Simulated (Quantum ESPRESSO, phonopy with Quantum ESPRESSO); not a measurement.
# Grüneisen parameters and expansion of CaS (Fm-3m), part 7 of 8

Aim: how the vibrations of CaS shift with volume, and the expansion that follows.

Experimental results on record:
- heat capacity C_P per formula unit 47.4 J/mol/K near room temperature (given in “High-Throughput Prediction of Finite-Temperature Properties using the Quasi-Harmonic Approximation”, 2016, arXiv:1603.06924)

Quantum ESPRESSO 7.5; DFT LDA, scalar-relativistic, plane waves, GBRV ultrasoft pseudopotentials.

So far. Step 13 (Self-consistent run, V/V0 0.985): The run ends at a pressure of 1.06 GPa. Step 14 (Born charges and dielectric tensor): The Born charges sum to zero within 0.0040 e; the rest is removed before use. Acoustic frequencies in this log differ from zero by the error of the sum rule, which ph.x does not impose.

The database entry behind the starting cell differs from later determinations by our own check (0.1 to 0.3 % short, probably kX units), so it need not match the best structure at ambient conditions.

### Step 15. A displaced supercell

One atom (for the harmonic constants) or a pair of atoms (for the cubic ones) is moved by a few hundredths of an ångström; the forces on all atoms give a column of force constants. The threshold is tight because the forces are small.

System of this step: CaS. It takes space group Imm2 (No. 44, orthorhombic). The conventional cell has a = 7.828 Å, b = 11.070 Å, c = 7.828 Å, α = 90.00°, β = 90.00°, γ = 90.00°. Ca has 6 S at 2.75 to 2.78 Å nearest. Nearest to Ca lie 6 S at 2.77 Å. Ca has 6 S at 2.77 Å nearest. Nearest to S lie 6 Ca at 2.77 Å. Farther neighbours and most contacts between anions are not listed.

The input, disp-00001.in:

```
&control
   calculation = 'scf'
   prefix = 'x'
   outdir = './tmp'
   pseudo_dir = './pseudo'
   tprnfor = .true.
   disk_io = 'none'
/
&system
   ibrav = 0
   nat = 16
   ntyp = 2
   ecutwfc = 40.0
   ecutrho = 240.0
   occupations = 'fixed'
   nbnd = 66
/
&electrons
   conv_thr = 1.0d-11
   mixing_beta = 0.7
   electron_maxstep = 100
/
ATOMIC_SPECIES
 Ca     40.0780  Ca.upf
 S      32.0600  S.upf
CELL_PARAMETERS angstrom
     0.000000000    5.535206470    5.535206470
     5.535206470    0.000000000    5.535206470
     5.535206470    5.535206470    0.000000000
ATOMIC_POSITIONS crystal
 Ca     0.002554943   0.000000000   0.000000000
 Ca     0.500000000   0.000000000   0.000000000
 Ca     0.000000000   0.500000000   0.000000000
 Ca     0.500000000   0.500000000   0.000000000
 Ca     0.000000000   0.000000000   0.500000000
 Ca     0.500000000   0.000000000   0.500000000
 Ca     0.000000000   0.500000000   0.500000000
 Ca     0.500000000   0.500000000   0.500000000
 S      0.250000000   0.250000000   0.250000000
 S      0.750000000   0.250000000   0.250000000
 S      0.250000000   0.750000000   0.250000000
 S      0.750000000   0.750000000   0.250000000
 S      0.250000000   0.250000000   0.750000000
 S      0.750000000   0.250000000   0.750000000
 S      0.250000000   0.750000000   0.750000000
 S      0.750000000   0.750000000   0.750000000
K_POINTS automatic
 3 3 3 0 0 0
```

Run with:

```console
$ OMP_NUM_THREADS=1 mpirun -n 2 pw.x -nk 2 -in disp-00001.in > disp-00001.out
```

Log:

```text
[banner, memory and clock lines left out]
Program PWSCF v.7.5

     Message from routine setup:
     using ibrav=0 with symmetry is DISCOURAGED, use correct ibrav instead

     G-vector sticks info

     bravais-lattice index     =            0
     lattice parameter (alat)  =      14.7927  a.u.
     unit-cell volume          =    2288.9066 (a.u.)^3
     number of atoms/cell      =           16
     number of atomic types    =            2
     number of electrons       =       128.00
[...]
atom    1 type  1   force =     0.00000000   -0.00349884   -0.00349884
     atom    2 type  1   force =     0.00000000    0.00090448    0.00090448
     atom    3 type  1   force =     0.00069953   -0.00003363    0.00020474
[...]
atom   15 type  2   force =     0.00000490    0.00010402    0.00010402
     atom   16 type  2   force =     0.00000047   -0.00000402   -0.00000402

     Total force =     0.005721     Total SCF correction =     0.000003
     Message from routine punch:
     Nothing written, as per user request (disk_io='none')
[key lines of the parts left out:]
!    total energy              =    -794.66552349 Ry
convergence has been achieved in  14 iterations
```

Elapsed: 2.5 min, on 2 MPI ranks of Arm Neoverse V1, shared host.

### Step 16. Phonons, V/V0 0.985

This step: DFT LDA, scalar-relativistic, plane waves, GBRV ultrasoft pseudopotentials (phonopy with Quantum ESPRESSO 4.10.0 / 7.5).

Wall time 2.7 min (4 threads); 10 min of CPU time.

Phonopy, LO-TO term from ph.x's tensors. Phonon branches along the path, in cm⁻¹:

| point | branch 1 | branch 2 | branch 3 | branch 4 | branch 5 | branch 6 |
| --- | --- | --- | --- | --- | --- | --- |
| Γ | 0 | 0 | 0 | 250 | 250 | 359 |
| halfway | 100 | 100 | 199 | 259 | 259 | 293 |
| X | 122 | 122 | 186 | 258 | 258 | 276 |
| halfway | 127 | 143 | 183 | 255 | 260 | 276 |
| U | 141 | 174 | 190 | 244 | 260 | 276 |
| jump to K | 141 | 174 | 190 | 244 | 260 | 276 |
| halfway | 116 | 147 | 194 | 218 | 264 | 318 |
| Γ | 0 | 0 | 0 | 250 | 250 | 359 |
| halfway | 117 | 117 | 166 | 238 | 238 | 342 |
| L | 179 | 179 | 215 | 215 | 276 | 289 |
| halfway | 163 | 168 | 226 | 228 | 268 | 272 |
| W | 161 | 161 | 202 | 222 | 272 | 272 |
| halfway | 136 | 156 | 180 | 248 | 263 | 276 |
| X | 122 | 122 | 186 | 258 | 258 | 276 |

The phonon branches as a text plot (rows in cm⁻¹):

```
    351 |**                        *********
    336 |  **                    **         ***
    321 |    *                  *              *
    306 |                                       *
    291 |     **              **                 ***
    276 |          *************                 ****************
    261 |    *****************  *****           *     **    *****
    247 |****           *** **     *********                 **
    232 |       **         *     **         ****     ****  **
    217 |         *         *****               *****  ****
    202 |     **   **                        **          ***
    187 |            **** *     *                           *****
    172 |                *******            *   ********   **
    157 |    *          *  ***   **            *      ****** *
    142 |              * **   ***            **             ***
    127 |          ******                  *                  ***
    112 |  **   ***             *****       *
     97 |     **                 **        *
     82 |    *                     **    **
     67 |                          **    **
     52 | ***                        *
     37 | *                          *  *
     22 |
      7 |*                            **
         Γ           X  U|K            Γ         L        W     X
```

No mode is imaginary beyond numerical noise along the path. The highest zone-centre mode (no LO–TO term) moved by +3.2 % for a volume change of -1.5 %.

The time given is that of the 2 pw.x runs on displaced cells behind this step.

### Step 17. Self-consistent run, V/V0 1.03

A tight ground state at this cell gives the energy of this member; its pressure is the stress at this cutoff, which can carry an offset from the finite basis.

This step: DFT LDA, scalar-relativistic, plane waves, GBRV ultrasoft pseudopotentials (Quantum ESPRESSO 7.5).

System of this step: CaS. The structure is cubic, space group Fm-3m (No. 225). Conventional cell: a = 5.618 Å, b = 5.618 Å, c = 5.618 Å, α = 90.00°, β = 90.00°, γ = 90.00°. Nearest to Ca lie 6 S at 2.81 Å. S has 6 Ca at 2.81 Å nearest. Farther neighbours and most contacts between anions are not listed.

The input, scf.in:

```
&control
   calculation = 'scf'
   prefix = 'x'
   outdir = './tmp'
   pseudo_dir = './pseudo'
   tprnfor = .true.
   tstress = .true.
/
&system
   ibrav = 0
   nat = 2
   ntyp = 2
   ecutwfc = 40.0
   ecutrho = 240.0
   occupations = 'fixed'
   nbnd = 10
/
&electrons
   conv_thr = 1.0d-12
   mixing_beta = 0.7
   electron_maxstep = 100
/
ATOMIC_SPECIES
 Ca     40.0780  Ca.upf
 S      32.0600  S.upf
CELL_PARAMETERS angstrom
     0.000000000    2.809123466    2.809123466
     2.809123466    0.000000000    2.809123466
     2.809123466    2.809123466    0.000000000
ATOMIC_POSITIONS crystal
 Ca     0.000000000   0.000000000   0.000000000
 S      0.500000000   0.500000000   0.500000000
K_POINTS automatic
 8 8 8 0 0 0
```

Run with:

```console
$ OMP_NUM_THREADS=1 mpirun -n 4 pw.x -nk 4 -in scf.in > scf.out
```

Log:

```text
[banner, memory and clock lines left out]
Program PWSCF v.7.5

     Message from routine setup:
     using ibrav=0 with symmetry is DISCOURAGED, use correct ibrav instead

     G-vector sticks info

     bravais-lattice index     =            0
     lattice parameter (alat)  =       7.5073  a.u.
     unit-cell volume          =     299.1845 (a.u.)^3
     number of atoms/cell      =            2
     number of atomic types    =            2
     number of electrons       =        16.00
[...]
atom    2 type  2   force =     0.00000000   -0.00000000   -0.00000000

     Total force =     0.000000     Total SCF correction =     0.000000

     Computing stress (Cartesian axis) and pressure

          total   stress  (Ry/bohr**3)                   (kbar)     P=      -18.80
  -0.00012779   0.00000000   0.00000000          -18.80        0.00        0.00
   0.00000000  -0.00012779   0.00000000            0.00      -18.80        0.00
   0.00000000   0.00000000  -0.00012779            0.00        0.00      -18.80

     XML data file, charge density, pseudopotentials, collected wavefunctions
[key lines of the parts left out:]
!    total energy              =     -99.33287258 Ry
convergence has been achieved in  14 iterations
```

The job ended after 4.4 s (4 MPI ranks; 17 s of CPU time).

The run ends at a pressure of -1.88 GPa.

### Step 18. Born charges and dielectric tensor

In a polar crystal the Born charges and ε∞ give the long-range dipole term that a finite supercell misses. They are those of this k-mesh and were not tested on a denser one; where the gap is small they converge slowly, and the LO modes with them.

The input, ph.in:

```
phonons
&inputph
   prefix = 'x'
   outdir = './tmp'
   fildyn = 'x.dyn'
   tr2_ph = 1.0d-18
   epsil = .true.
/
0.000000000 0.000000000 0.000000000
```

scf.in is that of step 17.

Run with:

```console
$ OMP_NUM_THREADS=1 mpirun -n 4 ph.x -nk 4 -in ph.in > ph.out
```

Log:

```text
[banner, memory and clock lines left out]
Program PHONON v.7.5

     ./tmp/x.save/

     IMPORTANT: XC functional enforced from input :
     Exchange-correlation= PZ
                           (   1   1   0   0   0   0   0)
     Any further DFT definition will be discarded
     Please, verify this is what you really want

     G-vector sticks info

     Check: negative core charge=   -0.000001
     Reading collected, re-writing distributed wavefunctions in ./tmp/

     Number and degeneracy of irreps per q-point
       N         xq(1)         xq(2)         xq(3)   N irreps
[...]
freq (    1) =      -0.253975 [THz] =      -8.471703 [cm-1]
     freq (    2) =      -0.253975 [THz] =      -8.471703 [cm-1]
     freq (    3) =      -0.253975 [THz] =      -8.471703 [cm-1]
     freq (    4) =       6.826707 [THz] =     227.714423 [cm-1]
     freq (    5) =       6.826707 [THz] =     227.714423 [cm-1]
     freq (    6) =       6.826707 [THz] =     227.714423 [cm-1]
 **************************************************************************

     Mode symmetry, O_h (m-3m)  point group:

     freq (   1-   3) =         -8.5  [cm-1]   --> T_1u G_15  G_4- I
     freq (   4-   6) =        227.7  [cm-1]   --> T_1u G_15  G_4- I
```

Elapsed: 52 s, on 4 MPI ranks; 3.5 min of CPU time.

The Born charges sum to zero within 0.0032 e; the rest is removed before use. Acoustic frequencies in this log differ from zero by the error of the sum rule, which ph.x does not impose.

### Step 19. Forces on a displaced cell

One atom (for the harmonic constants) or a pair of atoms (for the cubic ones) is moved by a few hundredths of an ångström; the forces on all atoms give a column of force constants. The threshold is tight because the forces are small.

System of this step: CaS. Symmetry: Imm2, No. 44, orthorhombic system. The conventional cell has a = 7.945 Å, b = 11.236 Å, c = 7.945 Å, α = 90.00°, β = 90.00°, γ = 90.00°. Ca has 6 S at 2.80 to 2.82 Å nearest. Nearest to Ca lie 6 S at 2.81 Å. Ca has 6 S at 2.81 Å nearest. S has 6 Ca at 2.81 Å nearest. Farther neighbours and most contacts between anions are not listed.

disp-00001.in, as its differences from that of step 15:

```diff
@@ -26,7 +26,7 @@
 CELL_PARAMETERS angstrom
-     0.000000000    5.535206470    5.535206470
-     5.535206470    0.000000000    5.535206470
-     5.535206470    5.535206470    0.000000000
+     0.000000000    5.618246932    5.618246932
+     5.618246932    0.000000000    5.618246932
+     5.618246932    5.618246932    0.000000000
 ATOMIC_POSITIONS crystal
- Ca     0.002554943   0.000000000   0.000000000
+ Ca     0.002517179   0.000000000   0.000000000
  Ca     0.500000000   0.000000000   0.000000000
```

Run with:

```console
$ OMP_NUM_THREADS=1 mpirun -n 2 pw.x -nk 2 -in disp-00001.in > disp-00001.out
```

Log:

```text
[banner, memory and clock lines left out]
Program PWSCF v.7.5

     Message from routine setup:
     using ibrav=0 with symmetry is DISCOURAGED, use correct ibrav instead

     G-vector sticks info

     bravais-lattice index     =            0
     lattice parameter (alat)  =      15.0146  a.u.
     unit-cell volume          =    2393.4759 (a.u.)^3
     number of atoms/cell      =           16
     number of atomic types    =            2
     number of electrons       =       128.00
[...]
atom    1 type  1   force =    -0.00000000   -0.00300849   -0.00300849
     atom    2 type  1   force =    -0.00000000    0.00085061    0.00085061
     atom    3 type  1   force =     0.00066991   -0.00003066    0.00018044
[...]
atom   15 type  2   force =     0.00000237    0.00011923    0.00011923
     atom   16 type  2   force =     0.00000047   -0.00000606   -0.00000606

     Total force =     0.004950     Total SCF correction =     0.000004
     Message from routine punch:
     Nothing written, as per user request (disk_io='none')
[key lines of the parts left out:]
!    total energy              =    -794.66245732 Ry
convergence has been achieved in  14 iterations
```

Run time: 2.5 min. Hardware: 2 MPI ranks; 5.1 min of CPU time.

### Step 20. Lattice dynamics at this volume, V/V0 1.03

This step: DFT LDA, scalar-relativistic, plane waves, GBRV ultrasoft pseudopotentials (phonopy with Quantum ESPRESSO 4.10.0 / 7.5).

Elapsed: 2.6 min, on 4 threads.

No mode is imaginary beyond numerical noise along the path. The highest zone-centre mode (no LO–TO term) moved by -6.2 % for a volume change of +3.0 %.

The time given is that of the 2 pw.x runs on displaced cells behind this step.

### Step 21. Self-consistent run, V/V0 0.97

A tight ground state at this cell gives the energy of this member; its pressure is the stress at this cutoff, which can carry an offset from the finite basis.

This step: DFT LDA, scalar-relativistic, plane waves, GBRV ultrasoft pseudopotentials (Quantum ESPRESSO 7.5).

System of this step: CaS. Symmetry: Fm-3m, No. 225, cubic system. The conventional cell has a = 5.507 Å, b = 5.507 Å, c = 5.507 Å, α = 90.00°, β = 90.00°, γ = 90.00°. Nearest to Ca lie 6 S at 2.75 Å. Nearest to S lie 6 Ca at 2.75 Å. Farther neighbours and most contacts between anions are not listed.

scf.in, as its differences from that of step 18:

```diff
@@ -26,5 +26,5 @@
 CELL_PARAMETERS angstrom
-     0.000000000    2.809123466    2.809123466
-     2.809123466    0.000000000    2.809123466
-     2.809123466    2.809123466    0.000000000
+     0.000000000    2.753482564    2.753482564
+     2.753482564    0.000000000    2.753482564
+     2.753482564    2.753482564    0.000000000
 ATOMIC_POSITIONS crystal
```

Run with:

```console
$ OMP_NUM_THREADS=1 mpirun -n 4 pw.x -nk 4 -in scf.in > scf.out
```

Log:

```text
[banner, memory and clock lines left out]
Program PWSCF v.7.5

     Message from routine setup:
     using ibrav=0 with symmetry is DISCOURAGED, use correct ibrav instead

     G-vector sticks info

     bravais-lattice index     =            0
     lattice parameter (alat)  =       7.3586  a.u.
     unit-cell volume          =     281.7563 (a.u.)^3
     number of atoms/cell      =            2
     number of atomic types    =            2
     number of electrons       =        16.00
[...]
atom    2 type  2   force =     0.00000000    0.00000000    0.00000000

     Total force =     0.000000     Total SCF correction =     0.000000

     Computing stress (Cartesian axis) and pressure

          total   stress  (Ry/bohr**3)                   (kbar)     P=       22.04
   0.00014982   0.00000000   0.00000000           22.04        0.00        0.00
   0.00000000   0.00014982   0.00000000            0.00       22.04        0.00
   0.00000000   0.00000000   0.00014982            0.00        0.00       22.04

     XML data file, charge density, pseudopotentials, collected wavefunctions
[key lines of the parts left out:]
!    total energy              =     -99.33278179 Ry
convergence has been achieved in  12 iterations
```

Elapsed: 4.4 s, on 4 MPI ranks; 17 s of CPU time.

The run ends at a pressure of 2.20 GPa.

### Step 22. Zone-centre response

In a polar crystal the Born charges and ε∞ give the long-range dipole term that a finite supercell misses. They are those of this k-mesh and were not tested on a denser one; where the gap is small they converge slowly, and the LO modes with them.

ph.in is that of step 18.

scf.in is that of step 21.

Run with:

```console
$ OMP_NUM_THREADS=1 mpirun -n 4 ph.x -nk 4 -in ph.in > ph.out
```

Log:

```text
[banner, memory and clock lines left out]
Program PHONON v.7.5

     ./tmp/x.save/

     IMPORTANT: XC functional enforced from input :
     Exchange-correlation= PZ
                           (   1   1   0   0   0   0   0)
     Any further DFT definition will be discarded
     Please, verify this is what you really want

     G-vector sticks info

     Check: negative core charge=   -0.000001
     Reading collected, re-writing distributed wavefunctions in ./tmp/

     Number and degeneracy of irreps per q-point
       N         xq(1)         xq(2)         xq(3)   N irreps
[...]
freq (    1) =      -0.238190 [THz] =      -7.945148 [cm-1]
     freq (    2) =      -0.238190 [THz] =      -7.945148 [cm-1]
     freq (    3) =      -0.238190 [THz] =      -7.945148 [cm-1]
     freq (    4) =       7.744531 [THz] =     258.329763 [cm-1]
     freq (    5) =       7.744531 [THz] =     258.329763 [cm-1]
     freq (    6) =       7.744531 [THz] =     258.329763 [cm-1]
 **************************************************************************

     Mode symmetry, O_h (m-3m)  point group:

     freq (   1-   3) =         -7.9  [cm-1]   --> T_1u G_15  G_4- I
     freq (   4-   6) =        258.3  [cm-1]   --> T_1u G_15  G_4- I
```

Elapsed: 56 s, on 4 MPI ranks.

The Born charges sum to zero within 0.0043 e; the rest is removed before use. Acoustic frequencies in this log differ from zero by the error of the sum rule, which ph.x does not impose.

### Step 23. A displaced supercell

One atom (for the harmonic constants) or a pair of atoms (for the cubic ones) is moved by a few hundredths of an ångström; the forces on all atoms give a column of force constants. The threshold is tight because the forces are small.

System of this step: CaS. It takes space group Imm2 (No. 44, orthorhombic). Conventional cell: a = 7.788 Å, b = 11.014 Å, c = 7.788 Å, α = 90.00°, β = 90.00°, γ = 90.00°. Nearest to Ca lie 6 S at 2.74 to 2.77 Å. Nearest to Ca lie 6 S at 2.75 Å. Nearest to S lie 6 Ca at 2.75 Å. Farther neighbours and most contacts between anions are not listed.

disp-00001.in, as its differences from that of step 19:

```diff
@@ -26,7 +26,7 @@
 CELL_PARAMETERS angstrom
-     0.000000000    5.618246932    5.618246932
-     5.618246932    0.000000000    5.618246932
-     5.618246932    5.618246932    0.000000000
+     0.000000000    5.506965129    5.506965129
+     5.506965129    0.000000000    5.506965129
+     5.506965129    5.506965129    0.000000000
 ATOMIC_POSITIONS crystal
- Ca     0.002517179   0.000000000   0.000000000
+ Ca     0.002568045   0.000000000   0.000000000
  Ca     0.500000000   0.000000000   0.000000000
```

Run with:

```console
$ OMP_NUM_THREADS=1 mpirun -n 2 pw.x -nk 2 -in disp-00001.in > disp-00001.out
```

Log:

```text
[banner, memory and clock lines left out]
Program PWSCF v.7.5

     Message from routine setup:
     using ibrav=0 with symmetry is DISCOURAGED, use correct ibrav instead

     G-vector sticks info

     bravais-lattice index     =            0
     lattice parameter (alat)  =      14.7172  a.u.
     unit-cell volume          =    2254.0502 (a.u.)^3
     number of atoms/cell      =           16
     number of atomic types    =            2
     number of electrons       =       128.00
[...]
atom    1 type  1   force =     0.00000000   -0.00367879   -0.00367879
     atom    2 type  1   force =     0.00000000    0.00092415    0.00092415
     atom    3 type  1   force =     0.00071006   -0.00003474    0.00021378
[...]
atom   15 type  2   force =     0.00000599    0.00009807    0.00009807
     atom   16 type  2   force =     0.00000077   -0.00000332   -0.00000332

     Total force =     0.006008     Total SCF correction =     0.000002
     Message from routine punch:
     Nothing written, as per user request (disk_io='none')
[key lines of the parts left out:]
!    total energy              =    -794.66158447 Ry
convergence has been achieved in  14 iterations
```

Wall time 2.5 min (2 MPI ranks); 5 min of CPU time.

### Step 24. Phonons, V/V0 0.97

This step: DFT LDA, scalar-relativistic, plane waves, GBRV ultrasoft pseudopotentials (phonopy with Quantum ESPRESSO 4.10.0 / 7.5).

Elapsed: 2.5 min, on 4 threads; 10 min of CPU time.

No mode is imaginary beyond numerical noise along the path. The highest zone-centre mode (no LO–TO term) moved by +6.4 % for a volume change of -3.0 %.

The time given is that of the 2 pw.x runs on displaced cells behind this step.

[end of part 7 of 8]

[Logs are printed without paths, hosts, clocks, repeated set-up lines and the standing remarks that a program may print on its own settings, such as how far it seeks lower states.]

[Hosts, paths, dates, database ids (printed as entryN), source tags and the programs' standing remarks are cut or masked in the printed files.]

[A step with changed settings may run another functional than the one named; its input shows which.]

[Of the runs on displaced cells, only some may be shown.]
